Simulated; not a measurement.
## Sharvin conductance of Hf (P6_3/mmc)

Aim: how many channels does Hf (P6_3/mmc) offer at the Fermi level, and how does that depend on direction?

Calculated with an electronic-structure code; plane-wave DFT, PBE, PAW files; ballistic transport by layer matching (Landauer), zero bias.

### 1. Starting point

It takes space group P6_3/mmc (No. 194, hexagonal). Conventional cell: a = 3.197 Å, b = 3.197 Å, c = 5.058 Å, α = 90.00°, β = 90.00°, γ = 120.00°. Hf has 12 Hf at 3.13 to 3.20 Å nearest.

Structure file:

```cif
data_structure
_symmetry_space_group_name_H-M 'P 1'
_symmetry_Int_Tables_number 1
_cell_length_a 3.1967
_cell_length_b 3.1967
_cell_length_c 5.0578
_cell_angle_alpha 90.000
_cell_angle_beta 90.000
_cell_angle_gamma 120.000
_cell_volume 44.76
loop_
_atom_site_label
_atom_site_type_symbol
_atom_site_fract_x
_atom_site_fract_y
_atom_site_fract_z
_atom_site_occupancy
Hf1 Hf 0.33333 0.66667 0.25000 1
Hf2 Hf 0.66667 0.33333 0.75000 1
```

### 2. Ground state

A single point of the primitive cell comes first: the pressure and the density of states show where the cell and the Fermi level stand, and the states by energy give velocity sums over the whole Fermi surface.

Input file input.yaml:

```yaml
crystal:
  lattice:
    - [3.1967, 0.0, 0.0]
    - [-1.59835, 2.7684234083, 0.0]
    - [0.0, 0.0, 5.0578]
  atoms:
    - { symbol: Hf, position: [0.3333333333, 0.6666666667, 0.25] }
    - { symbol: Hf, position: [0.6666666667, 0.3333333333, 0.75] }
hamiltonian:
  xc: pbe
scf:
  occupations: { method: fermi_dirac, width: 0.05 }
kpoints:
  mp_grid: { grid: [15, 15, 8] }
output:
  states_by_energy: { minimum_broadening: 0.025 }
  dos: { projected: false, e_range: [-8, 6], de: 0.05 }
  forces: true
  stress: true
  write_potential: true
  write_density: true
  volumetric_format: npy
  elf: true
```

On the command line:

```
dft run input.yaml --threads 4 --pin off --max-ram 15360MiB --backend cpu --events-out ev --progress --plain --runs-dir out
```

Numbers of over 12 decimals in the logs are rounded to 6 here.

What it wrote:

```text
Engine: dft, aarch64-unknown-linux-gnu
Pseudopotentials: kind: paw
Pseudopotential: Hf, paw, valence charge 26, recommended cutoff 420 eV (normal), Hf.paw
Functional definition: PBE
  parameter kappa = 0.804
  parameter beta = 0.066725
  exchange = pbe_x(kappa = kappa, mu = beta*pi^2/3)
  correlation = pbe_c(beta = beta)
Crystal: 2 atoms, lattice volume = 44.761 Å³
Basis set: ecut = 420 eV, 881 PW (Γ), exchange–correlation on 48×48×72 points (8 copies of the dense FFT grid, shifted against one another)
Bands: 32, of which v1, the nominal top of the filled ones, is band 26 counted from 1 (25 counted from 0)
Symmetry: 24 space group operations
Space group: P63/mmc (ITA 194), of the structure as read, at distance tolerance 3.6e-5 Å
k-points: 135 of 1800
Non-local potential: Hf, projectors of the file, l = 0: 3, l = 1: 2, l = 2: 2, l = 3: 3
PAW form: soft (Blöchl's): semilocal exchange-correlation on the pseudo side does not see the compensation charge
PAW one-centre angular grid: Hf, 590 points (default); XC on 64 Gauss nodes
Initial density: superposition of atomic densities (neutral atoms: chi_scale 0, normalization atom), corrected by the library's trained network
Initial wavefunctions: pseudopotential atomic-orbital guess
Functional: x = pbe(κ = 0.804, μ = 0.219515), c = pbe(β = 0.066725)
SCF iter   1: F=—  HF=-31442.729609 eV  |F-HF|=—  |Δ(HF+E_count)|=         —  Δρ=3.12e-3  dr2=2.25e-3  ethr=1.77e-3  ⟨swp⟩=4.8  Hψ=14350  notcnv=0
preconditioner: auto → Kerker (q_TF=auto, 2.797 Å⁻¹)  [metal: Δε(μ)=0.035 eV  Ē_g=17.566 eV  σ=0.050 eV  W_gap=0.17  n_scr=22 (ndim 8)  ℏωp=38.5 eV  f_vac=0.000  D(μ)=1.46/eV (n_scr^D=8)]
SCF iter   2: F=—  HF=-31442.729871 eV  |F-HF|=—  |Δ(HF+E_count)|=   2.62e-4  Δρ=1.96e-3  dr2=9.78e-4  ethr=4.33e-6  ⟨swp⟩=2.1  Hψ=6624  notcnv=0
SCF iter   3: F=—  HF=-31442.730065 eV  |F-HF|=—  |Δ(HF+E_count)|=   1.95e-4  Δρ=3.22e-4  dr2=4.27e-5  ethr=1.88e-6  ⟨swp⟩=3.0  Hψ=7848  notcnv=0
SCF iter   4: F=—  HF=-31442.730066 eV  |F-HF|=—  |Δ(HF+E_count)|=   3.64e-7  Δρ=1.82e-4  dr2=8.71e-6  ethr=8.21e-8  ⟨swp⟩=2.0  Hψ=7821  notcnv=0
SCF iter   5: F=—  HF=-31442.730063 eV  |F-HF|=—  |Δ(HF+E_count)|=   2.23e-6  Δρ=5.36e-5  dr2=6.99e-7  ethr=1.68e-8  ⟨swp⟩=2.0  Hψ=6726  notcnv=0
SCF iter   6: F=-31442.730064 eV  HF=-31442.730064 eV  |F-HF|=4.89e-9  |Δ(HF+E_count)|=   4.25e-7  Δρ=1.30e-5  dr2=4.08e-8  ethr=1.92e-10  ⟨swp⟩=10.6  Hψ=38547  notcnv=0
SCF 1 converged in 6 iterations: F = -31442.730064 eV  dr2 = 4.08e-8
  Residual-converged pass: ⟨swp⟩=1.0  Hψ=4865  notcnv=0  max |occ|·‖R‖ = 7.1e-9 eV (tolerance 1.0e-8 eV)  dr2=4.08e-8  dr2_onsite=7.08e-8  max |Δocc| = 9.4e-11
  greatest PAW one-centre occupation: 0.998 electrons in one spin orbital (limit 2), on the Hf atom at site 1 (counted from 0), in its partial waves of l = 0
NSCF: frozen V_eff on 8 k-points
SCF converged after 6 iterations
Free energy (F): -31442.730064 eV
Harris-Foulkes:  -31442.730064 eV  (|F-HF|=4.89e-9)
Internal energy: -31442.717731 eV  (E = F + TS)
E sigma→0 (E₀):  -31442.723898 eV
Entropy (-TS):   -0.012332 eV (-6.166 meV/atom)
Fermi energy:    19.903016 eV
--- Per-component energies (eV) ---
  E_band       = 71.972299
  E_kinetic    = 848.462358
  E_local      = -10144.571991  (includes V_loc(G=0)·N_el)
  E_nonlocal   = -2488.674569
  E_hartree    = 4772.790794
  E_xc         = -600.335308
  E_vxc        = -532.526777  (∫ρ·V_xc dr)
  E_paw        = -13855.668785  (= ΣΔE_a)
  E_vpaw       = 2843.714290  (= ΣTr[D̂ρ^β])
  E_aug_tail   = -0.000002  (compensation charges beyond the density's cutoff)
  E_ewald      = -9974.720229
  E_smearing   = -0.012332  (= −TS)
  E_closure    = -0.000000  (closes the sum)
  Σ components = -31442.730064   (vs F -31442.730064, Δ=0.00e0)
--- Forces (eV/Å), atoms counted from 1 ---
  atom   1  Hf     0.00000000    -0.00000000    -0.00000000
  atom   2  Hf    -0.00000000     0.00000000     0.00000000
  max |Σ_I F_I| component: 1.85e-17 eV/Å
--- Stress (GPa, compression-positive) ---
        0.773301       0.000000      -0.000000
       -0.000000       0.773301      -0.000000
       -0.000000      -0.000000       0.733131
  P = ⅓ Tr σ = 0.7599 GPa (7.599 kbar)
--- Band table (eV; the first three rows and the last of 135) ---
  k-point 0: bands = [... 22 lower, 12.5208, 16.1856, 20.5298, 21.0700, 21.0700, 21.3493, 21.8920, 21.8920, ... 2 higher]
  k-point 1: bands = [... 22 lower, 12.6646, 16.1097, 20.3291, 20.9875, 20.9875, 21.2231, 21.7726, 21.7726, ... 2 higher]
  k-point 2: bands = [... 22 lower, 13.0807, 15.8245, 19.9758, 20.8691, 20.8691, 20.8848, 21.4927, 21.4927, ... 2 higher]
  k-point 134: bands = [... 22 lower, 18.1402, 18.1402, 18.4334, 18.4334, 19.6942, 19.6942, 22.4207, 22.4207, ... 2 higher]
```

Wall time 5.1 min (4 threads of Arm Neoverse V1, shared host); peak memory 1.5 GiB; 18 min of CPU time.

In the SCF lines HF is the Harris–Foulkes energy and dr2 the Hartree energy of the density residual, in eV; the loop may stop once dr2 is under the threshold and the program's other checks hold. Hψ counts applications of the Hamiltonian.

This step gave:

```yaml
free_energy: -31442.7301 eV
energy_at_zero_smearing: -31442.7239 eV
fermi_energy: 19.90 eV
pressure: 0.7599 GPa
```

The density of states has structure finer than the step of the table below, so its rows give means over 0.25 eV, whole bins alone (the curve runs from -8 to 1.55 eV). Peaks (eV: height): -2.050: 2.17, -0.750: 3.83, 0.450: 3.70.

Cut short of the highest computed levels, where the bands run out. Table of density of states by energy, zero at the Fermi level; means over each step:

```csv
energy (eV),density of states (states/eV a cell)
-7.50,1.6e-4
-7.25,0.0393
-7.00,0.0933
-6.75,0.131
-6.50,0.163
-6.25,0.194
-6.00,0.226
-5.75,0.260
-5.50,0.295
-5.25,0.336
-5.00,0.382
-4.75,0.436
-4.50,0.506
-4.25,0.598
-4.00,0.748
-3.75,1.07
-3.50,1.51
-3.25,1.37
-3.00,1.35
-2.75,1.53
-2.50,1.70
-2.25,1.71
-2.00,1.82
-1.75,1.36
-1.50,1.90
-1.25,2.47
-1.00,3.17
-0.75,3.37
-0.50,1.31
-0.25,1.22
0.00,1.45
0.25,2.82
0.50,3.52
0.75,3.47
1.00,3.27
1.25,2.79
```

Valence density in the ac plane at fractional y = 0.333, with atoms of Hf within 0.2 Å of it. It is the smooth field of the valence electrons, not physical close to the nuclei.

Ten steps, logarithmic in the rise over the least value, from '0' (0 e/Å³) to '9' (32 e/Å³):
```
0000000001111000
0000000012333210
0000000234555421
0000001356777542
1000002468998753
1000012579999863
1000012579999863
1000002468998753
0000001356777542
0000000234555421
0000000012333210
0000000001111000
0000000000000000
0000000000000000
0000000000000000
0000000000000000
0111110000000000
1122210000000000
1223221000000000
1223221000000000
1122210000000000
0111110000000000
0000000000000000
0000000000000000
0000000000000000
0000000000000000
```
Columns run along a (3.2 Å), rows up along c (5.1 Å). Atoms in or near the plane, at fractional coordinates: Hf at (0.67, 0.75).

Electrostatic potential energy in the ac plane at fractional y = 0.333, with atoms of Hf within 0.2 Å of it. With pseudopotentials it is smooth inside the atoms' cores, unlike the true potential.

Ten even steps from '_' (-22 eV) to '@' (22 eV):
```
@@@@@@@@@@@@@@%%%%##########%%@@
@@@@@@@@@@@@%%##**++======**##%%
%%@@@@@@@@%%##**==::......--++##
##%%@@@@@@%%**==..__________--**
##%%@@@@%%##++::____________..==
##%%@@@@%%##++..____....______==
##%%@@@@%%##++..____....______==
##%%@@@@%%##++::____________..==
##%%@@@@@@%%**==..__________--**
%%@@@@@@@@%%##**==::......--++##
@@@@@@@@@@@@%%##**++======**##%%
@@@@@@@@@@@@@@%%%%##########%%@@
@@@@@@@@@@@@@@@@@@%%%%%%%%%%@@@@
@@@@@@@@@@@@@@@@@@@@@@@@@@@@@@@@
@@%%%%%%%%%%@@@@@@@@@@@@@@@@@@@@
%%%%######%%%%@@@@@@@@@@@@@@@@@@
####****####%%@@@@@@@@@@@@@@@@%%
##**++++****##%%@@@@@@@@@@@@@@%%
##++++++++**##%%@@@@@@@@@@@@%%%%
##++++++++**##%%@@@@@@@@@@@@%%%%
##**++++****##%%@@@@@@@@@@@@@@%%
####****####%%@@@@@@@@@@@@@@@@%%
%%%%######%%%%@@@@@@@@@@@@@@@@@@
@@%%%%%%%%%%@@@@@@@@@@@@@@@@@@@@
@@@@@@@@@@@@@@@@@@@@@@@@@@@@@@@@
@@@@@@@@@@@@@@@@@@%%%%%%%%%%@@@@
```
Columns run along a (3.2 Å; values clipped at the 3rd and 97th percentile), rows up along c (5.1 Å). Atoms in or near the plane, at fractional coordinates: Hf at (0.67, 0.75).

ELF in the ac plane at fractional y = 0.333, with atoms of Hf within 0.2 Å of it. It is the smooth field of the valence electrons, not physical close to the nuclei.

Values, 22 rows by 16 columns, each cell a mean:
```
0.27 0.38 0.46 0.47 0.41 0.30 0.20 0.15 0.16 0.21 0.26 0.26 0.23 0.18 0.15 0.18
0.18 0.31 0.44 0.47 0.36 0.22 0.14 0.17 0.30 0.44 0.53 0.55 0.48 0.34 0.20 0.14
0.14 0.23 0.37 0.40 0.28 0.16 0.17 0.33 0.55 0.71 0.77 0.78 0.74 0.61 0.40 0.20
0.16 0.18 0.30 0.33 0.22 0.15 0.26 0.52 0.74 0.82 0.84 0.84 0.83 0.78 0.61 0.33
0.19 0.16 0.25 0.28 0.19 0.16 0.34 0.64 0.81 0.84 0.81 0.80 0.84 0.83 0.72 0.44
0.20 0.16 0.25 0.28 0.19 0.16 0.35 0.66 0.82 0.84 0.81 0.80 0.84 0.84 0.73 0.45
0.16 0.17 0.29 0.32 0.21 0.15 0.27 0.55 0.76 0.83 0.84 0.84 0.84 0.79 0.63 0.35
0.14 0.22 0.36 0.39 0.27 0.16 0.18 0.36 0.59 0.73 0.79 0.80 0.76 0.65 0.43 0.22
0.17 0.30 0.44 0.46 0.35 0.21 0.14 0.19 0.33 0.48 0.57 0.59 0.52 0.38 0.23 0.14
0.25 0.37 0.46 0.48 0.41 0.29 0.19 0.15 0.17 0.24 0.29 0.30 0.26 0.19 0.15 0.17
0.32 0.36 0.39 0.39 0.37 0.33 0.28 0.24 0.22 0.22 0.22 0.22 0.22 0.22 0.23 0.27
0.27 0.24 0.22 0.22 0.23 0.26 0.30 0.35 0.40 0.43 0.44 0.44 0.44 0.41 0.37 0.32
0.18 0.15 0.15 0.15 0.15 0.17 0.23 0.34 0.47 0.58 0.63 0.64 0.61 0.52 0.39 0.26
0.14 0.15 0.17 0.18 0.17 0.15 0.18 0.28 0.45 0.61 0.70 0.71 0.66 0.52 0.33 0.19
0.16 0.21 0.27 0.28 0.24 0.19 0.17 0.24 0.41 0.60 0.71 0.73 0.66 0.48 0.27 0.17
0.19 0.28 0.35 0.37 0.32 0.24 0.19 0.22 0.38 0.58 0.70 0.72 0.65 0.45 0.25 0.17
0.20 0.29 0.36 0.38 0.33 0.25 0.19 0.22 0.38 0.58 0.70 0.72 0.64 0.45 0.24 0.17
0.16 0.22 0.28 0.30 0.26 0.20 0.17 0.24 0.40 0.59 0.71 0.73 0.65 0.48 0.27 0.16
0.14 0.15 0.18 0.19 0.17 0.16 0.18 0.28 0.45 0.61 0.70 0.72 0.66 0.51 0.32 0.19
0.17 0.15 0.14 0.15 0.15 0.17 0.22 0.33 0.47 0.58 0.64 0.65 0.62 0.52 0.38 0.25
0.25 0.22 0.21 0.21 0.22 0.24 0.29 0.35 0.41 0.45 0.47 0.48 0.46 0.43 0.38 0.31
0.32 0.34 0.35 0.35 0.34 0.32 0.30 0.27 0.25 0.25 0.25 0.25 0.25 0.25 0.27 0.29
```
Columns run along a (3.2 Å), rows up along c (5.1 Å). Atoms in or near the plane, at fractional coordinates: Hf at (0.67, 0.75).

The pressure of 0.76 GPa shows that this functional would expand the cell, by an amount that the stiffness sets; the lattice is kept as given.

### 3. Current along the normal of (001)

The cell is set up so that its first two vectors span the (001) plane. A perfect crystal passes every channel, so the count of right-moving states at the Fermi level is the result. The mesh across the current, 30×30, is finer than the density's, because channels open and close sharply across the zone. Energies from -0.27 to 0.27 eV in steps of 0.036 eV cover the slope of the Fermi function at 300 K, so the program can form a conductance.

input.yaml, the sections that differ from step 2:

```yaml
kpoints:
  mp_grid: { grid: [14, 14, 8] }
output:
  transmission:
    leads: [[0, 0]]
    kmesh: [30, 30]
    e_range: [-0.27, 0.27]
    de: 0.036
# crystal, hamiltonian, scf: as in step 2
```

What it wrote:

```text
[...]
Crystal: 2 atoms, lattice volume = 44.761 Å³
Basis set: ecut = 420 eV, 881 PW (Γ)
Bands: 32, of which v1, the nominal top of the filled ones, is band 26 counted from 1 (25 counted from 0)
Symmetry: 24 space group operations
[...]
k-points: 120 of 1568
[...]
SCF iter   1: F=—  HF=-31442.730378 eV  |F-HF|=—  |Δ(HF+E_count)|=         —  Δρ=3.10e-3  dr2=2.19e-3  ethr=1.77e-3  ⟨swp⟩=4.7  Hψ=12752  notcnv=0
[...]
SCF iter   6: F=-31442.730815 eV  HF=-31442.730815 eV  |F-HF|=4.14e-9  |Δ(HF+E_count)|=   4.01e-7  Δρ=1.30e-5  dr2=4.15e-8  ethr=1.92e-10  ⟨swp⟩=5.0  Hψ=14106  notcnv=0
SCF 1 converged in 6 iterations: F = -31442.730815 eV  dr2 = 4.15e-8
[...]
transmission: 70 of 637 steps passed
transmission: 133 of 637 steps passed
[...]
transmission: 637 of 637 steps passed
SCF converged after 6 iterations
Free energy (F): -31442.730815 eV
[...]
Internal energy: -31442.719914 eV  (E = F + TS)
E sigma→0 (E₀):  -31442.725365 eV
Entropy (-TS):   -0.010901 eV (-5.450 meV/atom)
Fermi energy:    19.899443 eV
[...]
--- Band table (eV; the first three rows and the last of 120) ---
  k-point 0: bands = [... 22 lower, 12.5208, 16.1856, 20.5299, 21.0703, 21.0703, 21.3497, 21.8923, 21.8923, ... 2 higher]
  k-point 1: bands = [... 22 lower, 12.6646, 16.1097, 20.3293, 20.9878, 20.9878, 21.2235, 21.7729, 21.7729, ... 2 higher]
  k-point 2: bands = [... 22 lower, 13.0807, 15.8245, 19.9760, 20.8694, 20.8694, 20.8852, 21.4931, 21.4931, ... 2 higher]
  k-point 119: bands = [... 22 lower, 17.8947, 17.8947, 18.6833, 18.6833, 19.6733, 19.6733, 22.4094, 22.4094, ... 2 higher]
--- Transmission ---
  basis      : 85 plane waves across, 7 finite elements along
  points     : 91, standing for a mesh of 30 x 30
  filling    : by the input's occupations and mesh, since the crystals that have channels conduct as metals do. If one of these is a semiconductor, that mesh has misplaced its level
  energies   : 16 from -0.270000 to 0.270000 eV about the Fermi level, 0.036000 eV apart; the leads are filled to 0.000000 eV, and channels, transmission and decay are at 0.018000 eV
  crystal 0  : Hf2, at the sites [0, 0], period 5.0578 Å: whole cells are its period
    offset         : up to 0.0000 Å between an atom of the period and one for which it stands
    filled         : 7.9 meV under the level at which it is neutral
    channels       : 6.800000e-1 a spin
    conductance    : 5.9360e14 S/m² at 300 K; may be off by some 0.0 % by where its bands' edges are placed, 7.5 % from the k-mesh, 0.5 % from the distance to neutral
    slowest decay  : 0.0403 /Å at (0.2333, 0.2000)
```

Elapsed: 39 s, on 4 threads; peak memory 0.41 GiB; 2.2 min of CPU time.

Numbers from this step:

| Quantity | Value |
| --- | --- |
| free energy | -31442.7308 eV |
| energy at zero smearing | -31442.7254 eV |
| cell area | 8.850 Å² |
| ballistic conductance of the lead | 5.94e14 S/m² |
| estimated errors of the lead's conductance | 0, 7.5, 0.5 % (band edges, k-mesh, distance from neutral) |
| lead conductance per cell | 0.6780 G₀ |

Per spin. The open channels, zone mean, lead by energy, zero at the Fermi level:

```csv
energy (eV),"open channels, zone mean, lead"
-0.270,0.513
-0.234,0.547
-0.198,0.618
-0.162,0.631
-0.126,0.631
-0.090,0.624
-0.054,0.624
-0.018,0.68
0.018,0.68
0.054,0.707
0.090,0.733
0.126,0.773
0.162,0.847
0.198,0.913
0.234,1.02
0.270,1.04
```

Open channels over k1 and k2. At -0.0180 eV from the Fermi level (the log's summary may quote the solved energy on the other side of it).

Ten even steps from '_' (0.00) to '@' (2.00), each cell a mean:
```
______________######____________________@@@@@@@@@@@@@@::____
________________________________________@@@@@@@@@@@@@@@@++__
________________________________________@@@@@@@@@@@@@@@@@@##
@@______________________________________**@@@@@@@@@@@@@@@@@@
@@**______________________________________@@@@@@@@@@@@@@@@@@
@@@@________________..........____________..%%@@@@@@@@@@@@@@
@@++______________--##########..--____________++++@@@@@@@@@@
--________________@@==%%%%%%%%%%****______________----------
__________________@@==@@@@@@@@@@@@**%%..____________________
__________________@@==@@@@@@@@@@@@@@####==__________________
__________________::++@@@@@@@@@@@@@@@@%%**__________________
____________________##**%%@@@@@@@@@@@@@@==@@________________
______________________==####@@@@@@@@@@@@==@@________________
________________________..%%**@@@@@@@@@@==@@________________
@@@@@@@@@@@@----____________**--************______________--
@@@@@@@@@@@@@@@@++______________----------________________@@
@@@@@@@@@@@@@@@@@@%%______________________________________%%
@@@@@@@@@@@@@@@@@@@@--______________________________________
--@@@@@@@@@@@@@@@@@@@@______________________________________
____##@@@@@@@@@@@@@@@@______________________________________
______++@@@@@@@@@@@@@@____________________======____________
________::@@@@@@@@@@@@__________________##@@@@@@####________
```
Columns: k1 (b1) from -0.5 to 0.467; rows upwards: k2 (b2) from -0.5 to 0.467.

K parallel (0, 0); listed up to 1.5 Å⁻¹. Table of Im kz of the slowest decaying states by energy, zero at the Fermi level:

```csv
energy (eV),decay 1 (Å⁻¹),decay 2 (Å⁻¹),decay 3 (Å⁻¹)
-0.270,0.167,0.588,1.39
-0.234,0.153,0.580,1.38
-0.198,0.138,0.573,1.38
-0.162,0.120,0.564,1.38
-0.126,0.0990,0.556,1.37
-0.090,0.0708,0.548,1.37
-0.054,0.00963,0.539,1.37
-0.018,0.531,1.36,-
0.018,0.522,1.36,-
0.054,0.513,1.36,-
0.090,0.503,1.35,-
0.126,0.494,1.35,-
0.162,0.484,1.35,-
0.198,0.474,1.34,-
0.234,0.463,1.34,-
0.270,0.453,1.34,-
```

The program's largest error estimate for it is 7.5 %, from the k-mesh.

By hand: G/A = G0 N/A = 7.748×10⁻⁵ S × 0.6780 / 8.850×10⁻²⁰ m² = 0.594×10¹⁵ S/m², with N the thermal mean of the channels per spin.

[end of part 1 of 2]

[Logs are printed without paths, hosts, clocks, repeated set-up lines and the standing remarks that a program may print on its own settings, such as how far it seeks lower states.]

[Hosts, paths, dates, database ids (printed as entryN), source tags and the programs' standing remarks are cut or masked in the printed files.]
